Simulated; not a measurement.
# NaCl (Fm-3m): heat capacity C_V against temperature, fitted and tested on a withheld row

The database entry behind the starting cell differs from later determinations by our own check (an axis about 0.4 % short against later determinations), so it need not match the best structure at ambient conditions.

System: NaCl (Fm-3m), 1 Na and 1 Cl in the cell. Cell as run: a = 3.961, b = 3.961, c = 3.961 Å, angles 60.0, 60.0, 60.0°, 2 atoms. From the study “Lattice dynamics of NaCl (Fm-3m)”.

Method: DFT PBEsol, scalar-relativistic, plane waves, PAW; PAW set soft_1. Settings shared by all rows: cutoff 420 eV, 8×8×8 k-mesh, 4×4×4 q-mesh, fixed occupations, PAW set soft 1. Without the field, the optical modes at Γ form one degenerate level at 166 cm⁻¹. With the macroscopic field of the longitudinal modes the top of the zone-centre spectrum lies at 255 cm⁻¹, against 166 cm⁻¹ without it. These are harmonic frequencies at zero temperature: anharmonic shifts, linewidths and thermal expansion are left out.

Harmonic thermodynamic functions per atom, from the density of states. Interpolated from a 4×4×4 q mesh.

The table, with one value held back:

| temperature (K) | heat capacity C_V (J/mol-atom/K) |
| --- | --- |
| 0 | 0.00 |
| 50 | 8.17 |
| 100 | 17.66 |
| 200 | 22.74 |
| 300 | ? |
| 400 | 24.36 |
| 500 | 24.57 |
| 600 | 24.68 |
| 700 | 24.75 |
| 800 | 24.79 |
| 900 | 24.82 |
| 1000 | 24.85 |

**Question.** Choose a law, fit it, and give the withheld heat capacity C_V (temperature = 300 K).

**Law.** At high temperature the harmonic heat capacity approaches 3R as C_V = 3R (1 − Θ²/20T² + b/T⁴), a parabola in 1/T², with Θ the second-moment Debye temperature. Only rows above 0.85 × 3R are used. In symbols, C_V = c0 + c1 w + c2 w², w = 10⁴/T², with heat capacity C_V in J/mol-atom/K.

**Fit.** Least squares on 8 rows gives c0 = 24.9394, c1 = -9.3996 and c2 = 2.407.

| temperature (K) | w | computed | fit | computed − fit |
| --- | --- | --- | --- | --- |
| 200 | 0.25 | 22.74 | 22.740 | 0.000 |
| 400 | 0.0625 | 24.36 | 24.361 | -0.001 |
| 500 | 0.04 | 24.57 | 24.567 | 0.003 |
| 600 | 0.027778 | 24.68 | 24.680 | 0.000 |
| 700 | 0.020408 | 24.75 | 24.749 | 0.001 |
| 800 | 0.015625 | 24.79 | 24.793 | -0.003 |
| 900 | 0.012346 | 24.82 | 24.824 | -0.004 |
| 1000 | 0.01 | 24.85 | 24.846 | 0.004 |

The intercept, 24.94, stands against 3R = 24.94 J/(mol K). From the linear term, Θ = √(−20 × 10⁴ c1 / c0) = 275 K.

**Prediction.** At temperature = 300 K, w = 0.11111, so the law predicts 23.925 J/mol-atom/K. The computed value is 23.92 J/mol-atom/K, within one unit of its last digit of the prediction. The row lies between fitted rows, so this is an interpolation. The miss is of the size of the rounding of the printed values.

Run time: 47 s on 4 threads of Arm Neoverse V2, shared host (DFPT phonons, PBEsol, NaCl, 2 atoms, k-mesh 8×8×8, cutoff 420 eV, q-mesh 4×4×4).

[Hosts, paths, dates, database ids (printed as entryN), source tags and the programs' standing remarks are cut or masked in the printed files.]
